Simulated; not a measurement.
# LiMgBN2 (I-4m2): the gap up the ladder of methods, part 2 of 2

Aim: the gap of LiMgBN2 (I-4m2) at several levels of theory on one structure, with the time that each takes.

Density functionals, hybrids and G0W0, plane waves, PAW. Known limits of the many-body steps: finite bands, screening cutoff and k mesh; no spin-orbit coupling in G0W0.

So far. Step 5 (r2SCAN on the 8×8×8 mesh): Over mesh and listed points the gap is 2.873 eV, from k = (0.500, 0.500, -0.500) to k = Γ. The least direct gap found is 3.838 eV, at k = (0.500, 0.500, -0.500). r2SCAN against PBE: 2.873 − 2.603 = +0.270 eV. The runs also differ in plane-wave cutoff (420 eV and 500 eV), so how much of this comes from the functional alone is not known. Step 6 (HSE06 on the 6×6×6 mesh): Over mesh and listed points the gap is 3.717 eV, from k = (0.500, 0.500, -0.500) to k = Γ.

In doubt: masses and optical values from hybrid runs of this build are listed as unsure, which bears on the screening that GW takes from such a start.

## 7. PBE0 on the 6×6×6 mesh

PBE0 mixes in a quarter of exact exchange at all distances.

This step: DFT, PBE0, plane waves, PAW; PAW set soft_1.

The input, input.yaml:

```yaml
crystal:
  lattice:
    - [-1.909656, 1.909656, 4.443522]
    - [1.909656, -1.909656, 4.443522]
    - [1.909656, 1.909656, -4.443522]
  atoms:
    - { symbol: Li, position: [0.25, 0.75, 0.5] }
    - { symbol: Mg, position: [0.75, 0.25, 0.5] }
    - { symbol: B, position: [0.5, 0.5, 0.0] }
    - { symbol: "N", position: [0.6512635, 0.6512635, 0.0] }
    - { symbol: "N", position: [0.3487365, 0.3487365, 0.0] }
kpoints:
  mp_grid: { grid: [6, 6, 6] }
  band_path:
    path:
      - [0.0, 0.0, 0.0]
      - [0.0, 0.0, 0.5]
      - [0.25, 0.25, 0.25]
      - [0.0, 0.5, 0.0]
      - [0.5, 0.5, -0.5]
      - [0.2961738, 0.7038262, -0.2961738]
      - [-0.2961738, 0.2961738, 0.2961738]
      - [-0.0923476, 0.0923476, 0.5]
    npoints: 1
hamiltonian:
  xc: pbe0
  pseudopotentials: { kind: paw, paw: { folder: soft_1 } }
scf:
  occupations: { method: fixed }
  n_extra_bands: 5
output:
  eigenvalues: true
```

Command:

```bash
$ dft run input.yaml --threads 3 --pin off --max-ram 92160MiB --backend cuda --events-out ev --progress --plain --runs-dir out --devices 1 --max-vram 13GiB
```

Numbers of over 12 decimals in the logs are rounded to 6 here.

The log of the run:

```text
[...]
GPUs: using 1 of 1 available (devices: 1).
[...]
GPU FFT provider: cuFFT
GPU libraries: cuBLAS 13.8.2, cuFFT 12.4.0, cuSOLVER 12.3.4
Crystal: 5 atoms, lattice volume = 64.818 Å³
Basis set: ecut = 420 eV, 1283 PW (Γ)
Bands: 18, of which v1, the nominal top of the filled ones, is band 13 counted from 1 (12 counted from 0)
Symmetry: 8 space group operations
[...]
k-points: 30 of 216 (time reversal used)
[...]
Fermi energy:    1.893398 eV
[...]
--- Band table (eV; the first three rows and the last of 30) ---
  k-point 0: bands = [... 9 lower, -0.4182, -0.4182, 0.4046, 0.4046, 6.3260, 9.9692, 12.1568, 12.1568, ... 1 higher]
  k-point 1: bands = [... 9 lower, -0.9827, -0.6559, 0.2314, 0.8310, 7.4737, 10.7598, 11.2323, 11.3040, ... 1 higher]
  k-point 2: bands = [... 9 lower, -1.7191, -1.1159, -0.0857, 1.2648, 8.6112, 10.7751, 10.8757, 12.2586, ... 1 higher]
  k-point 29: bands = [... 9 lower, -1.3076, -1.3076, 1.8934, 1.8934, 7.2559, 10.3258, 10.7193, 10.7193, ... 1 higher]
[key lines of the parts left out:]
Free energy (F): -3057.742554 eV
```

Elapsed: 26 s, on 1 × NVIDIA H100 80GB HBM3 (shared by 6 runs) with 3 threads of AMD EPYC 7R13 (Zen 3), shared host; peak memory 1.7 GiB.

This step gave:

```yaml
gap: 4.433 eV
valence_top_at: M
conduction_bottom_at: Γ
least_direct_gap: 5.362 eV
exact_exchange_fraction: 0.25
```

Over mesh and listed points the gap is 4.433 eV, from k = (0.500, 0.500, -0.500) to k = Γ. The least direct gap found is 5.362 eV, at k = (0.500, 0.500, -0.500). PBE0 against HSE06: 4.433 − 3.717 = +0.716 eV, with the same mesh, files and cutoff, and both edges at the same k points.

## 8. DDH-PBE0 on the 6×6×6 mesh

The input asks for a share of exact exchange of one over the crystal's ε∞, which the program works out first.

This step: DFT, dielectric-dependent PBE0 (fraction 1/eps_inf of PBE), plane waves, PAW; PAW set soft_1.

input.yaml, as its differences from that of step 7:

```diff
@@ -11,2 +11,3 @@
     - { symbol: "N", position: [0.3487365, 0.3487365, 0.0] }
+  host: atoms
 kpoints:
@@ -25,3 +26,6 @@
 hamiltonian:
-  xc: pbe0
+  xc:
+    exchange: pbe
+    correlation: pbe
+    exx: { coeff: inverse_dielectric }
   pseudopotentials: { kind: paw, paw: { folder: soft_1 } }
@@ -32 +36,5 @@
   eigenvalues: true
+  write_density: true
+  write_potential: true
+  elf: true
+  volumetric_format: npy
```

The log of the run:

```text
[...]
the fraction of exact exchange is that of a crystal of Li1Mg1B1N2
GPUs: using 1 of 1 available (devices: 1).
[...]
a weight of exact exchange comes from the crystal, and the text's number only plans the run
Solving k-mesh 4×4×4 for the fraction of exact exchange
[...]
Fermi energy:    1.546870 eV
[...]
--- Band table (eV; the first three rows and the last of 30) ---
  k-point 0: bands = [... 9 lower, -0.8147, -0.8147, 0.0234, 0.0234, 6.5009, 10.1853, 12.4769, 12.4888, ... 1 higher]
  k-point 1: bands = [... 9 lower, -1.3887, -1.0571, -0.1547, 0.4563, 7.6610, 10.9924, 11.5263, 11.5682, ... 1 higher]
  k-point 2: bands = [... 9 lower, -2.1727, -1.5257, -0.4809, 0.9013, 8.7996, 11.0614, 11.1501, 12.5051, ... 1 higher]
  k-point 29: bands = [... 9 lower, -1.7305, -1.7305, 1.5469, 1.5469, 7.4242, 10.5691, 11.0136, 11.0136, ... 1 higher]
[key lines of the parts left out:]
Free energy (F): -3057.956232 eV
```

It took 47 s on 1 × NVIDIA H100 80GB HBM3 (shared by 6 runs) with 3 threads; peak memory 1.9 GiB; 73 s of CPU time.

Numbers from this step:

- gap: 4.954 eV
- valence top at: M
- conduction bottom at: Γ
- least direct gap: 5.877 eV
- exact-exchange fraction: 0.3193

Over mesh and listed points the gap is 4.954 eV, from k = (0.500, 0.500, -0.500) to k = Γ. The least direct gap found is 5.877 eV, at k = (0.500, 0.500, -0.500). DDH-PBE0 against PBE0: 4.954 − 4.433 = +0.521 eV, with the same mesh, files and cutoff, and both edges at the same k points.

## 9. G0W0@PBE, 6×6×6 mesh, 513 empty bands, screening to 230 eV, PAW set soft_1 files

G0W0 replaces the xc potential by a self-energy built once from the orbitals of the start. Levels are corrected in the window of bands that the input names, at points of the mesh.

This step: G0W0 on PBE, plane waves, PAW; PAW set soft_1.

The input, input.yaml:

```yaml
crystal:
  lattice:
    - [-1.909656, 1.909656, 4.443522]
    - [1.909656, -1.909656, 4.443522]
    - [1.909656, 1.909656, -4.443522]
  atoms:
    - { symbol: Li, position: [0.25, 0.75, 0.5] }
    - { symbol: Mg, position: [0.75, 0.25, 0.5] }
    - { symbol: B, position: [0.5, 0.5, 0.0] }
    - { symbol: "N", position: [0.6512635, 0.6512635, 0.0] }
    - { symbol: "N", position: [0.3487365, 0.3487365, 0.0] }
kpoints:
  mp_grid: { grid: [6, 6, 6] }
hamiltonian:
  xc: pbe
  pseudopotentials: { kind: paw, paw: { folder: soft_1 } }
scf:
  occupations: { method: fixed }
gw:
  n_empty_bands: 513
  ecut_chi: 230.0
  qp_bands: [v2, c2]
  qp_kpoints: band_edges
  screening: { model: contour_deformation }
```

The log of the run:

```text
GPUs: using 1 of 1 available (devices: 1).
[...]
GPU FFT provider: cuFFT
GPU libraries: cuBLAS 13.8.2, cuFFT 12.4.0, cuSOLVER 12.3.4
Crystal: 5 atoms, lattice volume = 64.818 Å³
Basis set: ecut = 420 eV, 1283 PW (Γ)
Bands: 18, of which v1, the nominal top of the filled ones, is band 13 counted from 1 (12 counted from 0)
Symmetry: 8 space group operations
[...]
k-points: 30 of 216 (time reversal used)
[...]
3    15      8.7533    -6.5553    -4.0665   -11.6790  0.8098     9.8224     9.8105  root
[...]
29    12      3.1055   -20.6970     2.3318   -16.9939  0.7724     1.7115     1.7343  root
    29    13      3.1055   -20.6970     2.3318   -16.9939  0.7724     1.7115     1.7343  root
    29    14      6.6501    -5.0798    -3.2681    -8.7629  0.8354     7.0665     7.0650  root
    29    15      9.4436    -6.3606    -3.9536   -11.0508  0.8153    10.1866    10.1802  root
[key lines of the parts left out:]
SCF converged after 8 iterations
Free energy (F): -3057.063799 eV
Fermi energy:    3.105453 eV
```

Wall time 2.7 min (1 × NVIDIA H100 80GB HBM3 (shared by 6 runs) with 3 threads); peak memory 3.1 GiB; 5 min of CPU time.

Numbers from this step:

| Property | Result |
| --- | --- |
| bands summed | 526 |
| RPA ε∞ on this mesh (eigenvalues) | 2.621, 2.621, 3.514 |
| plane waves in the screening matrix | 527 |
| G0W0 gap over the corrected points | 4.394 eV |
| k of the valence top | -0.5, -0.5, -0.5 |
| k of the conduction bottom | 0, 0, 0 |
| starting gap on the mesh | 2.603 eV |
| Z at the valence top | 0.7724 |
| Z at the conduction bottom | 0.8372 |
| least direct G0W0 gap over the corrected points | 5.331 eV |

Over 15 of 30 irreducible mesh points the G0W0 gap is 4.394 eV, from k = (-0.500, -0.500, -0.500) to k = Γ. The PBE gap of this run on the mesh is 2.603 eV. The two states that bound the G0W0 gap lie that far apart at the start, so the correction of the gap is 4.394 − 2.603 = +1.791 eV.

## 10. G0W0@HSE06, 6×6×6 mesh, 513 empty bands, screening to 230 eV, PAW set soft_1 files

This step: G0W0 on HSE06, plane waves, PAW; PAW set soft_1.

input.yaml, as its differences from that of step 9:

```diff
@@ -14,3 +14,3 @@
 hamiltonian:
-  xc: pbe
+  xc: hse06
   pseudopotentials: { kind: paw, paw: { folder: soft_1 } }
```

The log of the run:

```text
GPUs: using 1 of 1 available (devices: 1).
[...]
GPU FFT provider: cuFFT
GPU libraries: cuBLAS 13.8.2, cuFFT 12.4.0, cuSOLVER 12.3.4
Crystal: 5 atoms, lattice volume = 64.818 Å³
Basis set: ecut = 420 eV, 1283 PW (Γ)
Bands: 18, of which v1, the nominal top of the filled ones, is band 13 counted from 1 (12 counted from 0)
Symmetry: 8 space group operations
[...]
k-points: 30 of 216 (time reversal used)
[...]
3    14      8.4886    -3.0531    -3.1994    -6.4807  0.8635     8.7171     8.7167  root
     3    15      9.3152    -6.2554    -3.7358   -10.7780  0.8393    10.1066    10.1020  root
[...]
29    12      2.2801   -20.6927     2.0181   -17.7561  0.8044     1.3545     1.3615  root
    29    13      2.2801   -20.6927     2.0181   -17.7561  0.8044     1.3545     1.3615  root
    29    14      6.9155    -4.6579    -3.0873    -8.0763  0.8603     7.2473     7.2466  root
    29    15      9.9655    -5.9369    -3.6663   -10.1288  0.8436    10.4934    10.4911  root
[key lines of the parts left out:]
Free energy (F): -3057.380729 eV
Fermi energy:    2.280071 eV
```

Run time: 3.9 min. Hardware: 1 × NVIDIA H100 80GB HBM3 (shared by 6 runs) with 3 threads; peak memory 3.6 GiB.

This step gave:

```
bands summed                                    : 526
RPA ε∞ on this mesh (eigenvalues)               : 2.336, 2.336, 2.997
plane waves in the screening matrix             : 527
G0W0 gap over the corrected points              : 4.970 eV
k of the valence top                            : -0.5, -0.5, -0.5
k of the conduction bottom                      : 0, 0, 0
starting gap on the mesh                        : 3.717 eV
Z at the valence top                            : 0.8044
Z at the conduction bottom                      : 0.8613
least direct G0W0 gap over the corrected points : 5.885 eV
```

Over 15 of 30 irreducible mesh points the G0W0 gap is 4.970 eV, from k = (-0.500, -0.500, -0.500) to k = Γ. The HSE06 gap of this run on the mesh is 3.717 eV. The two states that bound the G0W0 gap lie that far apart at the start, so the correction of the gap is 4.970 − 3.717 = +1.253 eV. G0W0@HSE06 against G0W0@PBE with 526 bands: 4.970 − 4.394 = +0.576 eV, with the same mesh, files and cutoffs, and both edges at the same k points.

## 11. G0W0@LDA, 6×6×6 mesh, 513 empty bands, screening to 230 eV, PAW set soft_1 files

This step: G0W0 on LDA, plane waves, PAW; PAW set soft_1.

input.yaml, as its differences from that of step 10:

```diff
@@ -14,4 +14,4 @@
 hamiltonian:
-  xc: hse06
-  pseudopotentials: { kind: paw, paw: { folder: soft_1 } }
+  xc: lda
+  pseudopotentials: { kind: paw, paw: { folder: soft_1 }, xc_functional: pbe }
 scf:
```

The log of the run:

```text
GPUs: using 1 of 1 available (devices: 1).
[...]
GPU FFT provider: cuFFT
GPU libraries: cuBLAS 13.8.2, cuFFT 12.4.0, cuSOLVER 12.3.4
Crystal: 5 atoms, lattice volume = 64.818 Å³
Basis set: ecut = 420 eV, 1283 PW (Γ)
Bands: 18, of which v1, the nominal top of the filled ones, is band 13 counted from 1 (12 counted from 0)
Symmetry: 8 space group operations
[...]
k-points: 30 of 216 (time reversal used)
[...]
3    15      8.3141    -6.5812    -4.1831   -12.0433  0.8059     9.6118     9.5930  root
[...]
29    12      2.7840   -20.6322     2.2900   -17.1471  0.7683     1.5713     1.5889  root
    29    13      2.7840   -20.6322     2.2900   -17.1471  0.7683     1.5713     1.5889  root
    29    14      6.0496    -5.2136    -3.3667    -9.4016  0.8314     6.8772     6.8708  root
    29    15      8.9403    -6.4304    -4.0787   -11.5477  0.8107     9.9918     9.9788  root
[key lines of the parts left out:]
SCF converged after 8 iterations
Free energy (F): -3005.628472 eV
Fermi energy:    2.783955 eV
```

Run time: 2.2 min. Hardware: 1 × NVIDIA H100 80GB HBM3 (shared by 6 runs) with 3 threads; peak memory 3.1 GiB; 4.3 min of CPU time.

Numbers from this step:

```
bands summed                                    : 526
RPA ε∞ on this mesh (eigenvalues)               : 2.717, 2.717, 3.614
plane waves in the screening matrix             : 527
G0W0 gap over the corrected points              : 4.353 eV
k of the valence top                            : -0.5, -0.5, -0.5
k of the conduction bottom                      : 0, 0, 0
starting gap on the mesh                        : 2.407 eV
Z at the valence top                            : 0.7683
Z at the conduction bottom                      : 0.8335
least direct G0W0 gap over the corrected points : 5.282 eV
```

Over 15 of 30 irreducible mesh points the G0W0 gap is 4.353 eV, from k = (-0.500, -0.500, -0.500) to k = Γ. The LDA gap of this run on the mesh is 2.407 eV. The two states that bound the G0W0 gap lie that far apart at the start, so the correction of the gap is 4.353 − 2.407 = +1.946 eV. G0W0@LDA against G0W0@HSE06 with 526 bands: 4.353 − 4.970 = −0.617 eV, with the same mesh, files and cutoffs, and both edges at the same k points.

## 12. The ladder

Each gap is the least one over the points named; times are wall times on shared hosts, not benchmarks. A G0W0 time includes the run's own self-consistent start. Runs with listed points see these and the mesh alone, so an edge that moves elsewhere is missed. Rows marked * are further runs, not shown as steps, whose inputs differ from the G0W0 step on the same start in the columns given; solver thresholds can differ too. Symmetry makes (0.500, 0.500, -0.500) and (-0.500, -0.500, -0.500) one point.

```
     level   mesh       files, cutoff  bands summed, screening                            points  gap (eV)               valence top  conduction bottom  least direct gap (eV)     time
       LDA  8×8×8  soft_1 PAW, 420 eV                        -            mesh and listed points     2.407    (0.500, 0.500, -0.500)                  Γ                  3.266    4.5 s
    PBEsol  8×8×8  soft_1 PAW, 420 eV                        -            mesh and listed points     2.471    (0.500, 0.500, -0.500)                  Γ                  3.389    3.6 s
       PBE  8×8×8  soft_1 PAW, 420 eV                        -                     mesh and path     2.603    (0.500, 0.500, -0.500)                  Γ                  3.544    5.6 s
    r2SCAN  8×8×8  soft_1 PAW, 500 eV                        -            mesh and listed points     2.873    (0.500, 0.500, -0.500)                  Γ                  3.838     11 s
     HSE06  6×6×6  soft_1 PAW, 420 eV                        -            mesh and listed points     3.717    (0.500, 0.500, -0.500)                  Γ                  4.635     48 s
      PBE0  6×6×6  soft_1 PAW, 420 eV                        -            mesh and listed points     4.433    (0.500, 0.500, -0.500)                  Γ                  5.362     26 s
  DDH-PBE0  6×6×6  soft_1 PAW, 420 eV                        -            mesh and listed points     4.954    (0.500, 0.500, -0.500)                  Γ                  5.877     47 s
 G0W0@PBE*  6×6×6  soft_1 PAW, 420 eV                97, 69 eV  16 of 30 irreducible mesh points     3.947  (-0.500, -0.500, -0.500)                  Γ                  4.924     45 s
 G0W0@PBE*  6×6×6  soft_1 PAW, 420 eV              251, 138 eV  16 of 30 irreducible mesh points     4.264  (-0.500, -0.500, -0.500)                  Γ                  5.196  1.7 min
  G0W0@PBE  6×6×6  soft_1 PAW, 420 eV              526, 230 eV  15 of 30 irreducible mesh points     4.394  (-0.500, -0.500, -0.500)                  Γ                  5.331  2.7 min
 G0W0@PBE*  4×4×4  soft_1 PAW, 420 eV              251, 138 eV   9 of 13 irreducible mesh points     4.272  (-0.500, -0.500, -0.500)                  Γ                  5.199     20 s
G0W0@HSE06  6×6×6  soft_1 PAW, 420 eV              526, 230 eV  15 of 30 irreducible mesh points     4.970  (-0.500, -0.500, -0.500)                  Γ                  5.885  3.9 min
  G0W0@LDA  6×6×6  soft_1 PAW, 420 eV              526, 230 eV  15 of 30 irreducible mesh points     4.353  (-0.500, -0.500, -0.500)                  Γ                  5.282  2.2 min
```

## 13. Summary of results

```yaml
lda_over_mesh_and_listed_points: 2.407 eV
pbesol_over_mesh_and_listed_points: 2.471 eV
pbe_over_mesh_and_path: 2.603 eV
r2scan_over_mesh_and_listed_points: 2.873 eV
hse06_over_mesh_and_listed_points: 3.717 eV
pbe0_over_mesh_and_listed_points: 4.433 eV
ddh_pbe0_over_mesh_and_listed_points: 4.954 eV
g0w0_pbe_526_bands_6x6x6_over_15_of_30_irreducible_mesh_points: 4.394 eV
g0w0_hse06_over_15_of_30_irreducible_mesh_points: 4.970 eV
g0w0_lda_over_15_of_30_irreducible_mesh_points: 4.353 eV
known_limits: finite bands, screening cutoff and k mesh; no spin-orbit coupling in G0W0
```

The rows run from 2.407 eV (LDA) to 4.970 eV (G0W0@HSE06). They differ in mesh, plane-wave cutoff, bands and screening cutoff of G0W0 and the points over which the gap was sought as well as in level, so only pairs that share these are like for like. PBEsol against LDA: 2.471 − 2.407 = +0.064 eV, with the same mesh, files and cutoff, and both edges at the same k points. PBE against PBEsol: 2.603 − 2.471 = +0.132 eV, with the same mesh, files and cutoff, and both edges at the same k points. PBE0 against HSE06: 4.433 − 3.717 = +0.716 eV, with the same mesh, files and cutoff, and both edges at the same k points. DDH-PBE0 against PBE0: 4.954 − 4.433 = +0.521 eV, with the same mesh, files and cutoff, and both edges at the same k points. G0W0@HSE06 against G0W0@PBE with 526 bands: 4.970 − 4.394 = +0.576 eV, with the same mesh, files and cutoffs, and both edges at the same k points. G0W0@LDA against G0W0@HSE06 with 526 bands: 4.353 − 4.970 = −0.617 eV, with the same mesh, files and cutoffs, and both edges at the same k points. The dielectric-dependent hybrid took 0.319 of exact exchange, against 0.25 in PBE0. G0W0@PBE (526 bands, 6×6×6) moves the gap of its own start on the mesh by 4.394 − 2.603 = +1.791 eV, between the same two levels. Both edges that PBE shows over mesh and path lie at k points where levels were corrected. Levels at other points were not corrected, so a lower G0W0 gap elsewhere in the zone is not ruled out. G0W0@HSE06 moves the gap of its own start on the mesh by 4.970 − 3.717 = +1.253 eV, between the same two levels. Both edges that HSE06 shows over mesh and listed points lie at k points where levels were corrected. Levels at other points were not corrected, so a lower G0W0 gap elsewhere in the zone is not ruled out. G0W0@LDA moves the gap of its own start on the mesh by 4.353 − 2.407 = +1.946 eV, between the same two levels. Both edges that LDA shows over mesh and listed points lie at k points where levels were corrected. Levels at other points were not corrected, so a lower G0W0 gap elsewhere in the zone is not ruled out. For G0W0@PBE: from 97 bands and 69 eV to 526 bands and 230 eV the gap moves by 4.394 − 3.947 = +0.447 eV (rung by rung 3.947, 4.264, 4.394 eV); bands and screening cutoff rise together, so their parts are not told apart. A line in one over the bands through the two highest rungs gives 4.394 + (4.394 − 4.264) × 251 / (526 − 251) = 4.513 eV, and through the pair below 4.264 + (4.264 − 3.947) × 97 / (251 − 97) = 4.464 eV. The two differ by 0.049 eV, not under the 0.030 eV asked, so the law does not hold well over these rungs and the limit is not known. The other G0W0 rows are shown at one basis each (526 bands), so their distance from the limit is not known here. With the 4×4×4 mesh in place of the 6×6×6 mesh and all else as in the G0W0@PBE row with 251 bands, the gap differs by 4.272 − 4.264 = +0.008 eV, and that of the start by 2.603 − 2.603 = +0.000 eV. The G0W0 runs are scalar-relativistic. G0W0@PBE runs of this series with other atomic data on the same mesh, not shown as steps, give 4.480 eV (hard PAW, 870 eV, 773 bands, screening to 299 eV); where bands and cutoffs differ too, the part of the files is not isolated.

[Paths, hosts, dates, memory and timing lines, banners, echoed tables and standing remarks are left out of the program output.]

[Logs are printed without paths, hosts, clocks, repeated set-up lines and the standing remarks that a program may print on its own settings, such as how far it seeks lower states.]

[Runs of the session that timed out or met a known fault of the program may be left out.]

[Cells called generated may have been cut or substituted from an entry of the Crystallography Open Database or the Materials Project.]

[Hosts, paths, dates, database ids (printed as entryN), source tags and the programs' standing remarks are cut or masked in the printed files.]

[Where an RPA ε∞ is given, it is that of the G0W0 mesh and is not shown converged in it. Names of k-points follow the symmetry that the program found, which can be lower than the space group named. Band edges on a path are those of the sampled points; other points can move an edge, and change direct to indirect where valleys lie close.]

[Hybrid gaps are those of their k-mesh and are not shown converged in it.]
